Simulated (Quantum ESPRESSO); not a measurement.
## Bands by layer and vacuum level of monolayer Bi2Se3

Wanted: the bands by layer, the work function or ionisation potential, and valence spectra of monolayer Bi2Se3.

Main program and level: Quantum ESPRESSO 7.5; DFT, PBEsol, plane waves, norm-conserving PseudoDojo pseudopotentials, scalar-relativistic, in the first sound run; inputs show where later runs differ.

## 1. Set-up

The structure is trigonal, space group R-3m (No. 166). Conventional cell: a = 4.143 Å, b = 4.143 Å, c = 28.636 Å, α = 90.00°, β = 90.00°, γ = 120.00°. Nearest to Bi lie 6 Se at 2.85 to 3.07 Å. Nearest to Se lie 3 Bi at 2.85 Å. Nearest to Se lie 6 Bi at 3.07 Å. Farther neighbours and most contacts between anions are not listed.

## 2. The crystal that the slab is cut from: self-consistent run

The crystal itself, as given and without relaxation, is the reference for what the surface changes.

scf.in reads:

```
&control
  calculation = 'scf'
  prefix = 'pes'
  outdir = './tmp'
  pseudo_dir = './pp'
  tprnfor = .true.
  tstress = .true.
/
&system
  ibrav = 0
  nat = 5
  ntyp = 2
  ecutwfc = 86.0
  ecutrho = 344.0
  occupations = 'smearing'
  nbnd = 51
  smearing = 'fd'
  degauss = 0.00147
/
&electrons
  conv_thr = 3e-08
  mixing_beta = 0.5
  electron_maxstep = 120
/
ATOMIC_SPECIES
Bi 208.9804 Bi.upf
Se 78.9710 Se.upf
CELL_PARAMETERS angstrom
 2.071500000 1.195981083 9.545333333
 -2.071500000 1.195981083 9.545333333
 0.000000000 -2.391962165 9.545333333
ATOMIC_POSITIONS crystal
Bi 0.599200000 0.599200000 0.599200000
Bi 0.400800000 0.400800000 0.400800000
Se 0.788300000 0.788300000 0.788300000
Se 0.211700000 0.211700000 0.211700000
Se 0.000000000 0.000000000 0.000000000
K_POINTS automatic
8 8 8 0 0 0
```

Run with:

```bash
$ OMP_NUM_THREADS=1 mpirun -n 4 pw.x -nk 4 -in scf.in > scf.out
```

Output:

```text
Program PWSCF v.7.5 starts

     This program is part of the open-source Quantum ESPRESSO suite
     for quantum simulation of materials; please cite
         "P. Giannozzi et al., J. Phys.:Condens. Matter 21 395502 (2009);
         "P. Giannozzi et al., J. Phys.:Condens. Matter 29 465901 (2017);
         "P. Giannozzi et al., J. Chem. Phys. 152 154105 (2020);
          URL
     in publications or presentations arising from this work. More details at

     Parallel version (MPI & OpenMP), running on       4 processor cores
     Number of MPI processes:                 4
     Threads/MPI process:                     1

     MPI processes distributed on     1 nodes
     228460 MiB available memory on the printing compute node when the environment starts

     Current dimensions of program PWSCF are:
     Max number of different atomic species (ntypx) = 10
     Max number of k-points (npk) =  40000
     Max angular momentum in pseudopotentials (lmaxx) =  4
     Message from routine setup:
     using ibrav=0 with symmetry is DISCOURAGED, use correct ibrav instead

     K-points division:     npool     =       4
     Subspace diagonalization in iterative solution of the eigenvalue problem:
     a serial algorithm will be used

     G-vector sticks info
     --------------------
     sticks:   dense  smooth     PW     G-vecs:    dense   smooth      PW
     Sum        3885    3885   1147               103055   103055   16641

     Using Slab Decomposition

     bravais-lattice index     =            0
     lattice parameter (alat)  =      18.5958  a.u.
     unit-cell volume          =     957.5208 (a.u.)^3
     number of atoms/cell      =            5
     number of atomic types    =            2
     number of electrons       =        78.00
     number of Kohn-Sham states=           51
     kinetic-energy cutoff     =      86.0000  Ry
     charge density cutoff     =     344.0000  Ry
     scf convergence threshold =      3.0E-08
     mixing beta               =       0.5000
     number of iterations used =            8  plain     mixing
     Exchange-correlation= PBESOL
                           (   1   4  10   8   0   0   0)

     celldm(1)=  18.595795  celldm(2)=   0.000000  celldm(3)=   0.000000
     celldm(4)=   0.000000  celldm(5)=   0.000000  celldm(6)=   0.000000

     crystal axes: (cart. coord. in units of alat)
               a(1) = (   0.210508   0.121537   0.970008 )
               a(2) = (  -0.210508   0.121537   0.970008 )
               a(3) = (   0.000000  -0.243074   0.970008 )

     reciprocal axes: (cart. coord. in units 2 pi/alat)
               b(1) = (  2.375204  1.371325  0.343640 )
               b(2) = ( -2.375204  1.371325  0.343640 )
               b(3) = ( -0.000000 -2.742650  0.343640 )

     PseudoPot. # 1 for Bi read from file:
     ./pp/Bi.upf
     Pseudo is Norm-conserving + core correction, Zval = 15.0
[...]
Se               16.00    78.97100     Se( 1.00)

     12 Sym. Ops., with inversion, found

   Cartesian axes

     site n.     atom                  positions (alat units)
         1        Bi     tau(   1) = (  -0.0000000   0.0000000   1.7436860  )
         2        Bi     tau(   2) = (  -0.0000000   0.0000000   1.1663373  )
         3        Se     tau(   3) = (   0.0000000   0.0000000   2.2939714  )
         4        Se     tau(   4) = (   0.0000000   0.0000000   0.6160519  )
         5        Se     tau(   5) = (   0.0000000   0.0000000   0.0000000  )

     number of k points=    65  Fermi-Dirac smearing, width (Ry)=  0.0015
                       cart. coord. in units 2pi/alat
        k(    1) = (   0.0000000   0.0000000   0.0000000), wk =   0.0039062
        k(    2) = (  -0.0000000  -0.3428312   0.0429550), wk =   0.0234375
        k(    3) = (  -0.0000000  -0.6856624   0.0859100), wk =   0.0234375
[...]
k(   64) = (   2.0783037   0.8570780  -0.1718199), wk =   0.0234375
        k(   65) = (  -0.0000000   0.0000000  -0.5154598), wk =   0.0039062

     Dense  grid:   103055 G-vectors     FFT dimensions: ( 120, 120, 120)

     Estimated max dynamical RAM per process >     406.67 MB

     Estimated total dynamical RAM >       1.51 GB

     Initial potential from superposition of free atoms

     starting charge      77.9983, renormalised to      78.0000
     Starting wfcs are   45 randomized atomic wfcs +    6 random wfcs

     total cpu time spent up to now is       36.8 secs

     per-process dynamical memory:   382.5 Mb

     Self-consistent Calculation

     iteration #  1     ecut=    86.00 Ry     beta= 0.50
     Davidson diagonalization with overlap
     ethr =  1.00E-02,  avg # of iterations =  5.8

     Threshold (ethr) on eigenvalues was too large:
     Diagonalizing with lowered threshold

     Davidson diagonalization with overlap
     ethr =  3.01E-04,  avg # of iterations =  3.8

     total cpu time spent up to now is      211.1 secs

     total energy              =   -1054.42522000 Ry
     estimated scf accuracy    <       0.22841829 Ry

     iteration #  2     ecut=    86.00 Ry     beta= 0.50
     Davidson diagonalization with overlap
     ethr =  2.93E-04,  avg # of iterations =  4.8

     total cpu time spent up to now is      325.0 secs

     total energy              =   -1054.39070534 Ry
     estimated scf accuracy    <       0.60057174 Ry

     iteration #  3     ecut=    86.00 Ry     beta= 0.50
     Davidson diagonalization with overlap
     ethr =  2.93E-04,  avg # of iterations =  4.0

     total cpu time spent up to now is      438.1 secs

     total energy              =   -1054.48808643 Ry
     estimated scf accuracy    <       0.18515432 Ry

     iteration #  4     ecut=    86.00 Ry     beta= 0.50
     Davidson diagonalization with overlap
     ethr =  2.37E-04,  avg # of iterations =  1.3

     total cpu time spent up to now is      528.3 secs

     total energy              =   -1054.50642640 Ry
     estimated scf accuracy    <       0.00249139 Ry

     iteration #  5     ecut=    86.00 Ry     beta= 0.50
     Davidson diagonalization with overlap
     ethr =  3.19E-06,  avg # of iterations =  8.1

     total cpu time spent up to now is      647.2 secs

     total energy              =   -1054.50678586 Ry
     estimated scf accuracy    <       0.00017844 Ry

     iteration #  6     ecut=    86.00 Ry     beta= 0.50
     Davidson diagonalization with overlap
```

The job ended after 12 min (4 MPI ranks of Intel Xeon Platinum 8488C (Sapphire Rapids), shared host).

Residual by cycle:

cycle, log10 residual and a bar from the least value:
```
        1        0.5 ##########################
        2        0.9 ##############################
        3        0.4 ##########################
        4       -1.5 ##########
        5       -2.6
```

The run was cut off at its time limit.

After 5 cycles the residual stands at 0.0024.

(Continued in part 2 of 6.)

[Logs are printed without paths, hosts, clocks, repeated set-up lines and the standing remarks that a program may print on its own settings, such as how far it seeks lower states.]

[Hosts, paths, dates, database ids (printed as entryN), source tags and the programs' standing remarks are cut or masked in the printed files.]

[Maps of the electrostatic potential energy from the unnamed code leave out the sawtooth potential of an applied field or a dipole correction, so their vacuum need not be flat; work functions include it.]
